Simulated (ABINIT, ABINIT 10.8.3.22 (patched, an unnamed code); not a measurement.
## Converging GW for BeSe (F-43m) in ABINIT

Aim: raise bands and screening cutoff together for BeSe (F-43m) and follow gap and time.

Main program and level: ABINIT 10.8.3.22 (patched build); PBE and many-body steps on it, plane waves.

Report form: the programs' logs are mostly left out.

The database entry behind the starting cell differs from later determinations by our own check (about 1.3 % short), so it need not match the best structure at ambient conditions.

### Step 1. The structure

Symmetry: F-43m, No. 216, cubic system. Conventional cell: a = 5.070 Å, b = 5.070 Å, c = 5.070 Å, α = 90.00°, β = 90.00°, γ = 90.00°. Nearest to Be lie 4 Se at 2.20 Å. Nearest to Se lie 4 Be at 2.20 Å. Farther neighbours and most contacts between anions are not listed.

As a file:

```cif
data_structure
_symmetry_space_group_name_H-M 'F-43m'
_symmetry_Int_Tables_number 216
_cell_length_a 5.0700
_cell_length_b 5.0700
_cell_length_c 5.0700
_cell_angle_alpha 90.000
_cell_angle_beta 90.000
_cell_angle_gamma 90.000
_cell_volume 130.32
loop_
_atom_site_label
_atom_site_type_symbol
_atom_site_symmetry_multiplicity
_atom_site_Wyckoff_symbol
_atom_site_fract_x
_atom_site_fract_y
_atom_site_fract_z
_atom_site_occupancy
Be1 Be 4 a 0.00000 0.00000 0.00000 1
Se1 Se 4 d 0.25000 0.25000 0.75000 1
```

The cell and positions come from the Crystallography Open Database and are kept as given unless a step says otherwise.

### Step 2. Empty states on the mesh, 4×4×4 mesh, 91 bands

This step: ABINIT 10.8.3.22 (patched build); DFT, PBE, plane waves, norm-conserving pseudopotentials.

The sums over transitions need many empty states on a uniform mesh; this step solves for them.

run.abi reads:

```
acell 3*1.0 Angstrom
rprim 
  -0.000000000000 2.535000000000 2.535000000000
  2.535000000000 0.000000000000 2.535000000000
  2.535000000000 2.535000000000 -0.000000000000
ntypat 2
znucl 4 34
natom 2
typat 1 2
xred 
  0.000000000000 0.000000000000 0.000000000000
  0.250000000000 0.250000000000 0.250000000000
pp_dirpath "pseudos"
pseudos "Be.upf, Se.upf"
ecut 39
ngkpt 4 4 4
nshiftk 1
shiftk 0 0 0
kptopt 1
chksymbreak 0
iscf -2
irdden 1
istwfk *1
nband 91
nbdbuf 8
tolwfr 1e-09
nstep 60
prtvol 0
indata_prefix "in"
outdata_prefix "out"
tmpdata_prefix "tmp"
```

The run is started by

```bash
$ abinit run.abi > log
```

Run time: 47 s. Hardware: 1 MPI rank of Arm Neoverse V1, shared host; peak memory 0.09 GiB.

This step gave:

```
gap                                                           : 2.536 eV
k of the valence top                                          : 0, 0, 0
k of the conduction bottom                                    : 0.5, 0.5, 0
least direct gap                                              : 4.698 eV
k points computed                                             : 8
lowest point of the top converged band, above the valence top : 89.3829 eV
```

On this mesh the gap is 2.536 eV.

The density comes from a self-consistent run that is not shown.

### Step 3. Screening, 4×4×4 mesh, 19 bands, screening to 62.6 eV

The RPA dielectric matrix is built and inverted for each q.

This step: RPA screening on PBE, plane waves, norm-conserving pseudopotentials.

run.abi, as its differences from that of step 2:

```diff
@@ -20,10 +20,11 @@
 chksymbreak 0
-iscf -2
-irdden 1
 istwfk *1
-nband 91
-nbdbuf 8
-tolwfr 1e-09
-nstep 60
-prtvol 0
+occopt 1
+irdwfk 1
+optdriver 3
+nband 19
+ecuteps 2.3
+inclvkb 2
+awtr 1
+symchi 1
 indata_prefix "in"
```

The run is started by

```bash
$ abinit run.abi > log
```

Elapsed: 4.9 s, on 1 MPI rank; peak memory 0.15 GiB.

This step gave:

```
ε∞ with local fields, on this mesh, along the program's q direction : 7.016
the same without local fields                                       : 7.842
plasma frequency                                                    : 29.09 eV
plane waves in the screening matrix                                 : 27
```

Local fields lower ε∞ by 11 %. On a Γ-centred mesh this coarse the value itself is usually too large, while a short band sum pulls it down.

### Step 4. 19 bands, 62.6 eV

The self-energy is evaluated for the states that the input lists, and the levels follow from it, in one-shot runs by the linearised quasiparticle equation.

This step: G0W0 on PBE, plane waves, norm-conserving pseudopotentials.

run.abi, as its differences from that of step 3:

```diff
@@ -23,8 +23,17 @@
 irdwfk 1
-optdriver 3
+optdriver 4
 nband 19
+gwcalctyp 0
+ecutsigx 39
+symsigma 1
+nkptgw 2
+kptgw 
+  0.0000000000 0.0000000000 0.0000000000
+  0.5000000000 0.5000000000 0.0000000000
+bdgw 
+  8 14
+  9 12
 ecuteps 2.3
-inclvkb 2
-awtr 1
-symchi 1
+irdscr 1
+ppmodel 1
 indata_prefix "in"
```

The run is started by

```bash
$ abinit run.abi > log
```

The job ended after 3.2 s (1 MPI rank; peak memory 0.17 GiB).

Numbers from this step:

| Quantity | Value |
| --- | --- |
| G0W0 gap on the points computed | 4.266 eV |
| starting gap on the mesh | 2.536 eV |
| k of the valence top | 0, 0, 0 |
| k of the conduction bottom | 0.5, 0.5, 0 |
| Z at the valence top | 0.823 |
| Z at the conduction bottom | 0.836 |
| least direct G0W0 gap on the computed points | 6.461 eV |

The gap on the mesh goes from 2.54 eV to 4.27 eV, a correction of +1.73 eV.

### Step 5. Screening, 4×4×4 mesh, 40 bands, screening to 114.3 eV

This step: RPA screening on PBE, plane waves, norm-conserving pseudopotentials.

run.abi, as its differences from that of step 4:

```diff
@@ -23,17 +23,8 @@
 irdwfk 1
-optdriver 4
-nband 19
-gwcalctyp 0
-ecutsigx 39
-symsigma 1
-nkptgw 2
-kptgw 
-  0.0000000000 0.0000000000 0.0000000000
-  0.5000000000 0.5000000000 0.0000000000
-bdgw 
-  8 14
-  9 12
-ecuteps 2.3
-irdscr 1
-ppmodel 1
+optdriver 3
+nband 40
+ecuteps 4.2
+inclvkb 2
+awtr 1
+symchi 1
 indata_prefix "in"
```

The run is started by

```bash
$ abinit run.abi > log
```

The job ended after 15 s (1 MPI rank; peak memory 0.16 GiB).

This step gave:

- ε∞ with local fields, on this mesh, along the program's q direction: 6.896
- the same without local fields: 7.875
- plasma frequency: 29.09 eV
- plane waves in the screening matrix: 89

### Step 6. 40 bands, 114.3 eV

This step: G0W0 on PBE, plane waves, norm-conserving pseudopotentials.

run.abi, as its differences from that of step 5:

```diff
@@ -23,8 +23,17 @@
 irdwfk 1
-optdriver 3
+optdriver 4
 nband 40
+gwcalctyp 0
+ecutsigx 39
+symsigma 1
+nkptgw 2
+kptgw 
+  0.0000000000 0.0000000000 0.0000000000
+  0.5000000000 0.5000000000 0.0000000000
+bdgw 
+  8 14
+  9 12
 ecuteps 4.2
-inclvkb 2
-awtr 1
-symchi 1
+irdscr 1
+ppmodel 1
 indata_prefix "in"
```

The run is started by

```bash
$ abinit run.abi > log
```

The job ended after 5.1 s (1 MPI rank; peak memory 0.18 GiB).

This step gave:

| Property | Result |
| --- | --- |
| G0W0 gap on the points computed | 4.212 eV |
| starting gap on the mesh | 2.536 eV |
| k of the valence top | 0, 0, 0 |
| k of the conduction bottom | 0.5, 0.5, 0 |
| Z at the valence top | 0.813 |
| Z at the conduction bottom | 0.829 |
| least direct G0W0 gap on the computed points | 6.422 eV |

Against G0W0 in ABINIT (4×4×4 mesh, 19 bands, screening to 62.6 eV, Godby-Needs plasmon pole), the gap moves by −0.054 eV.

### Step 7. Screening, 4×4×4 mesh, 83 bands, screening to 176.9 eV

This step: RPA screening on PBE, plane waves, norm-conserving pseudopotentials.

run.abi, as its differences from that of step 6:

```diff
@@ -23,17 +23,8 @@
 irdwfk 1
-optdriver 4
-nband 40
-gwcalctyp 0
-ecutsigx 39
-symsigma 1
-nkptgw 2
-kptgw 
-  0.0000000000 0.0000000000 0.0000000000
-  0.5000000000 0.5000000000 0.0000000000
-bdgw 
-  8 14
-  9 12
-ecuteps 4.2
-irdscr 1
-ppmodel 1
+optdriver 3
+nband 83
+ecuteps 6.5
+inclvkb 2
+awtr 1
+symchi 1
 indata_prefix "in"
```

The run is started by

```bash
$ abinit run.abi > log
```

Run time: 48 s. Hardware: 1 MPI rank; peak memory 0.29 GiB.

Numbers from this step:

```yaml
eps_infinity_with_local_fields_on_this_mesh_along_the_program_s_q_direction: 6.909
the_same_without_local_fields: 7.892
plasma_frequency: 29.09 eV
plane_waves_in_the_screening_matrix: 169
```

### Step 8. 83 bands, 176.9 eV

This step: G0W0 on PBE, plane waves, norm-conserving pseudopotentials.

run.abi, as its differences from that of step 7:

```diff
@@ -23,8 +23,17 @@
 irdwfk 1
-optdriver 3
+optdriver 4
 nband 83
+gwcalctyp 0
+ecutsigx 39
+symsigma 1
+nkptgw 2
+kptgw 
+  0.0000000000 0.0000000000 0.0000000000
+  0.5000000000 0.5000000000 0.0000000000
+bdgw 
+  8 14
+  9 12
 ecuteps 6.5
-inclvkb 2
-awtr 1
-symchi 1
+irdscr 1
+ppmodel 1
 indata_prefix "in"
```

The run is started by

```bash
$ abinit run.abi > log
```

Elapsed: 16 s, on 1 MPI rank; peak memory 0.3 GiB.

Numbers from this step:

* G0W0 gap on the points computed: 4.328 eV
* starting gap on the mesh: 2.536 eV
* k of the valence top: 0, 0, 0
* k of the conduction bottom: 0.5, 0.5, 0
* least direct G0W0 gap on the computed points: 6.471 eV

Against G0W0 in ABINIT (4×4×4 mesh, 40 bands, screening to 114.3 eV, Godby-Needs plasmon pole), the gap moves by +0.116 eV.

### Step 9. The runs together

Times are wall times on 1 MPI rank of Arm Neoverse V1, shared host, good to a factor of about two. A run's time includes the screening step that it read.

| run | mesh | bands | screening cutoff (eV) | DFT gap (eV) | gap on the mesh (eV) | direct (eV) | ε∞ used | time |
| --- | --- | --- | --- | --- | --- | --- | --- | --- |
| 19 bands, 62.6 eV | 4×4×4 | 19 | 62.6 | 2.536 | 4.266 | 6.461 | 7.02 | 8.1 s |
| 40 bands, 114.3 eV | 4×4×4 | 40 | 114.3 | 2.536 | 4.212 | 6.422 | 6.90 | 20 s |
| 83 bands, 176.9 eV | 4×4×4 | 83 | 176.9 | 2.536 | 4.328 | 6.471 | 6.91 | 64 s |

### Step 10. Summary of results

```json
{"19 bands, 62.6 eV": "4.266 eV", "40 bands, 114.3 eV": "4.212 eV", "83 bands, 176.9 eV": "4.328 eV", "known limits": "not at the basis limit; exchange with frozen shells missing; no spin-orbit coupling; coarse k mesh"}
```

**Reading.** From the first rung to the last the gap moves by +0.06 eV for 8.0 times the time. The gap turns back along the series, so no limit is drawn from it. In the G0W0 runs levels were corrected at 2 k points alone, so a gap called «on the mesh» is the least over those, and an edge elsewhere would be missed. The 4×4×4 mesh is coarse for this cell, which bears on the long-range parts of exchange and screening. The norm-conserving file of at least one element keeps a d shell over frozen s and p shells of the same row. Exchange with those shells is missing from the self-energy, an error of 0.3 to 0.9 eV in cases checked, whose sign depends on which edge lies on those atoms. The many-body steps are scalar-relativistic: spin-orbit coupling is not in them.

[Paths, hosts, dates, memory and timing lines, banners, echoed tables and standing remarks are left out of the program output.]

[Logs are printed without paths, hosts, clocks, repeated set-up lines and the standing remarks that a program may print on its own settings, such as how far it seeks lower states.]

[Runs of the session that timed out or met a known fault of the program may be left out.]

[Hosts, paths, dates, database ids (printed as entryN), source tags and the programs' standing remarks are cut or masked in the printed files.]

[G0W0 gaps are taken among the corrected bands and points alone; a level outside them can change the order at an edge.]

[Where the unnamed code stands beside ABINIT at settings called matched, ABINIT's density can come from a denser mesh and the files from another edition; pairs whose starting gaps differed by over 0.03 eV were left out, so agreement reads better than it is.]
